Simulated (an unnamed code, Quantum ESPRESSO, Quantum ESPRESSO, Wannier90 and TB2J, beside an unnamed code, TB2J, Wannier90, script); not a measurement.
**CoPd3: exchange couplings from Wannier functions**

Aim: the exchange couplings of CoPd3 from a Wannier model by TB2J, checked against a sum over the plane-wave states themselves.

Method: PBE, plane waves, collinear spins, in Quantum ESPRESSO, Wannier90 and TB2J, beside the unnamed code.

This account leaves out most program logs.

In doubt: a PseudoDojo file used here is known to give poor structures and forces, which bears on pressures, cells, forces and phonons.

## 1. The structure

Symmetry: Pm-3m, No. 221, cubic system. The conventional cell has a = 3.850 Å, b = 3.850 Å, c = 3.850 Å, α = 90.00°, β = 90.00°, γ = 90.00°. Co has 12 Pd at 2.72 Å nearest. Pd has 4 Co at 2.72 Å and 8 Pd at 2.72 Å nearest. Farther neighbours are not listed.

The cell is taken from the Materials Project. The cell comes from a database of computed structures and need not be a phase that has been made.

## 2. Self-consistent run

Isotropic couplings come from the two spin channels of a collinear state, so this run has no spin–orbit coupling. It also sets the energy scale for the windows.

Starting order: parallel moments.

The input, scf.in:

```
&control
  calculation = 'scf', prefix = 'w', outdir = './tmp', pseudo_dir = './pseudo'
/
&system
  ibrav = 0, nat = 4, ntyp = 2
  ecutwfc = 72
  occupations = 'smearing', smearing = 'fd', degauss = 0.003675
  nbnd = 55
  nspin = 2
  starting_magnetization(1) = 0.176
/
&electrons
  conv_thr = 1e-09, mixing_beta = 0.4, mixing_mode = 'plain', electron_maxstep = 100
/
CELL_PARAMETERS angstrom
 3.85037485 0.00000000 0.00000000
 0.00000000 3.85037485 0.00000000
 0.00000000 0.00000000 3.85037485
ATOMIC_SPECIES
 Co 1.0 Co.upf
 Pd 1.0 Pd.upf
ATOMIC_POSITIONS crystal
 Co 0.00000000 0.00000000 0.00000000
 Pd 0.00000000 0.50000000 0.50000000
 Pd 0.50000000 0.00000000 0.50000000
 Pd 0.50000000 0.50000000 0.00000000
K_POINTS automatic
 5 5 5 0 0 0
```

On the command line:

```
$ OMP_NUM_THREADS=1 mpirun -n 2 pw.x -nk 2 -in scf.in > scf.out
```

It took 42 s on 2 MPI ranks of Arm Neoverse V2, shared host; 83 s of CPU time.

Read from the output:

* Fermi energy: 19.12 eV
* magnetization: 3.2 μB
* absolute magnetization: 3.46 μB

Spin moment in the sphere by atom:

```csv
atom,spin moment in the sphere (μB)
Co1,2.15
Pd2,0.39
Pd3,0.39
Pd4,0.39
```

The run ends ferromagnetic, in the typed pattern.

## 3. States on the Wannier mesh

This interface needs every point of a uniform mesh, without symmetry, and many empty states for the outer window.

The input, nscf.in:

```
&control
  calculation = 'nscf', prefix = 'w', outdir = './tmp', pseudo_dir = './pseudo', verbosity = 'low'
/
&system
  ibrav = 0, nat = 4, ntyp = 2
  ecutwfc = 72
  occupations = 'smearing', smearing = 'fd', degauss = 0.003675
  nbnd = 90
  nspin = 2
  starting_magnetization(1) = 0.176
  nosym = .true., noinv = .true.
/
&electrons
  conv_thr = 1e-09, mixing_beta = 0.4, mixing_mode = 'plain', electron_maxstep = 100, diago_full_acc = .true.
/
CELL_PARAMETERS angstrom
 3.85037485 0.00000000 0.00000000
 0.00000000 3.85037485 0.00000000
 0.00000000 0.00000000 3.85037485
ATOMIC_SPECIES
 Co 1.0 Co.upf
 Pd 1.0 Pd.upf
ATOMIC_POSITIONS crystal
 Co 0.00000000 0.00000000 0.00000000
 Pd 0.00000000 0.50000000 0.50000000
 Pd 0.50000000 0.00000000 0.50000000
 Pd 0.50000000 0.50000000 0.00000000
K_POINTS crystal
27
 0.0000000000 0.0000000000 0.0000000000 0.03703704
 0.0000000000 0.0000000000 0.3333333333 0.03703704
 0.0000000000 0.0000000000 0.6666666667 0.03703704
 ... (the rest of the uniform mesh)
```

On the command line:

```
$ OMP_NUM_THREADS=1 mpirun -n 2 pw.x -nk 2 -in nscf.in > nscf.out
```

Elapsed: 97 s, on 2 MPI ranks.

## 4. The interface to Wannier90, spin up

Overlaps and projections are written for Wannier90; the same call with spin_component = 'down' serves the other channel.

The input, pw2wan.in:

```
&inputpp
  outdir = './tmp', prefix = 'w', seedname = 'w_up'
  write_mmn = .true., write_amn = .true., spin_component = 'up'
/
```

On the command line:

```
$ OMP_NUM_THREADS=1 mpirun -n 2 pw2wannier90.x -in pw2wan.in > pw2wannier90_up.out
```

It took 21 s on 2 MPI ranks.

## 5. Wannier90, spin up

The subspace is chosen for smoothness across the zone with the frozen states kept; with no localisation steps the functions are the projections of the trial orbitals on that subspace.

The input, w_up.win:

```
num_wann = 36
num_bands = 74
exclude_bands = 1-16
dis_win_max = 65.4
dis_froz_max = 21.12
dis_num_iter = 100
dis_conv_tol = 1e-7
dis_mix_ratio = 0.8
num_iter = 0
conv_tol = 1e-6
conv_window = 4
num_print_cycles = 50
guiding_centres = true
write_hr = true
write_xyz = true
begin projections
f=0.000000,0.000000,0.000000:s;p;d
f=0.000000,0.500000,0.500000:s;p;d
f=0.500000,0.000000,0.500000:s;p;d
f=0.500000,0.500000,0.000000:s;p;d
end projections
begin unit_cell_cart
ang
 3.85037485 0.00000000 0.00000000
 0.00000000 3.85037485 0.00000000
 0.00000000 0.00000000 3.85037485
end unit_cell_cart
begin atoms_frac
Co 0.00000000 0.00000000 0.00000000
Pd 0.00000000 0.50000000 0.50000000
Pd 0.50000000 0.00000000 0.50000000
Pd 0.50000000 0.50000000 0.00000000
end atoms_frac
mp_grid = 3 3 3
begin kpoints
 0.0000000000 0.0000000000 0.0000000000
 0.0000000000 0.0000000000 0.3333333333
 0.0000000000 0.0000000000 0.6666666667
 ... (the rest of the uniform mesh)
end kpoints
```

On the command line:

```
$ OMP_NUM_THREADS=1 mpirun -n 2 wannier90.x w_up > wannier90_up.out
```

Hardware: 2 MPI ranks.

This step gave:

```yaml
gauge_invariant_spread: 22.63 Å²
diagonal_spread: 0 Å²
off_diagonal_spread: 16.89 Å²
total_spread: 39.52 Å²
```

Interpolated by postw90 (geninterp) along a path through the zone, the model misses the run's bands near the Fermi energy by 74 meV r.m.s. (544 meV at most).

## 6. Wannier90, spin down

w_dn.win is the same file as w_up.win; the overlaps are those of the other spin channel.

On the command line:

```
$ OMP_NUM_THREADS=1 mpirun -n 2 wannier90.x w_dn > wannier90_dn.out
```

This step gave:

| Property | Result |
| --- | --- |
| gauge-invariant spread | 22.91 Å² |
| diagonal spread | 0 Å² |
| off-diagonal spread | 17.18 Å² |
| total spread | 40.10 Å² |

Interpolated by postw90 (geninterp) along a path through the zone, the model misses the run's bands near the Fermi energy by 53 meV r.m.s. (420 meV at most).

## 7. Couplings by TB2J, mesh 7×7×7

TB2J builds Green's functions from the two spin models and rotates the on-site exchange splitting of each magnetic atom.

On the command line:

```
$ OMP_NUM_THREADS=1 wann2J.py --posfile POSCAR --efermi 19.1163 --kmesh 7 7 7 --elements Co --prefix_up w_up --prefix_down w_dn --emin -8.8 --nz 60 --rcut 8 --np 1 --output_path TB2J_results > tb2j.out
```

exchange.out, its first lines:

```text
==========================================================================================
Information:
Exchange parameters generated by TB2J 0.9.22
 Input from collinear Wannier90 data.
 Tight binding data from ./.
 Prefix of wannier function files:w_up and w_dn.
Warning: Please check if the noise level of Wannier function Hamiltonian to make sure it is much smaller than the exchange values.

Wannier90 WS interpolation: global ndegen Wigner-Seitz weights (scheme 1).

==========================================================================================
Cell (Angstrom):
3.85037485  0.00000000  0.00000000
0.00000000  3.85037485  0.00000000
0.00000000  0.00000000  3.85037485

==========================================================================================
Atoms:
(Note: charge and magmoms only count the wannier functions.)
Atom number        x             y             z       w_charge  w_magmom
Co1             0.00000000    0.00000000    0.00000000    8.8624    2.0335
Pd1             0.00000000    1.92518742    1.92518742    9.9767    0.3668
Pd2             1.92518742    0.00000000    1.92518742    9.9767    0.3668
Pd3             1.92518742    1.92518742    0.00000000    9.9767    0.3668
Total                                                    38.7926    3.1339

==========================================================================================
Orbitals used in decomposition:
The name of the orbitals for the decomposition:
Co1 : ['orb_1', 'orb_2', 'orb_3', 'orb_4', 'orb_5', 'orb_6', 'orb_7', 'orb_8', 'orb_9']

==========================================================================================
Exchange:
    i      j          R        J_iso(meV)          vector          distance(A)
----------------------------------------------------------------------------------------
   Co1   Co1   ( -1,   0,   0)  1.5265   (-3.850,  0.000,  0.000)  3.850
J_iso:  1.5265
Combined J tensor (meV) [J = Jiso*I + DMI_antisymmetric + Jani_symmetric]:
[[1.526 0.    0.   ]
 [0.    1.526 0.   ]
 [0.    0.    1.526]]
----------------------------------------------------------------------------------------
   Co1   Co1   (  0,  -1,   0)  1.5265   ( 0.000, -3.850,  0.000)  3.850
J_iso:  1.5265
Combined J tensor (meV) [J = Jiso*I + DMI_antisymmetric + Jani_symmetric]:
[[1.526 0.    0.   ]
 [0.    1.526 0.   ]
 [0.    0.    1.526]]
----------------------------------------------------------------------------------------
   Co1   Co1   (  0,   0,  -1)  1.5265   ( 0.000,  0.000, -3.850)  3.850
J_iso:  1.5265
Combined J tensor (meV) [J = Jiso*I + DMI_antisymmetric + Jani_symmetric]:
[[1.526 0.    0.   ]
 [0.    1.526 0.   ]
 [0.    0.    1.526]]
----------------------------------------------------------------------------------------
   Co1   Co1   (  0,   0,   1)  1.5265   ( 0.000,  0.000,  3.850)  3.850
J_iso:  1.5265
Combined J tensor (meV) [J = Jiso*I + DMI_antisymmetric + Jani_symmetric]:
[[1.526 0.    0.   ]
```

## 8. Outcome

| Item | Value |
| --- | --- |
| exchange couplings | none taken |

What this shows: The Wannier model misses the run's bands near the Fermi energy by more than the limits of 50 meV r.m.s. or 400 meV, so its couplings aren't taken.

[Logs and program files are shortened in this print: banners, set-up blocks, solver, clock and traceback lines can be left out without a mark of their own.]

[Logs are printed without paths, hosts, clocks, repeated set-up lines and the standing remarks that a program may print on its own settings, such as how far it seeks lower states.]

[Hosts, paths, dates, database ids (printed as entryN), source tags and the programs' standing remarks are cut or masked in the printed files.]

[Where a cell is said to come from a database of computed structures, the database is the Materials Project.]

[Lattice constants of own cells that a recipe calls measured were typed without a cited source.]

[This study's Quantum ESPRESSO runs used version 7.5.]
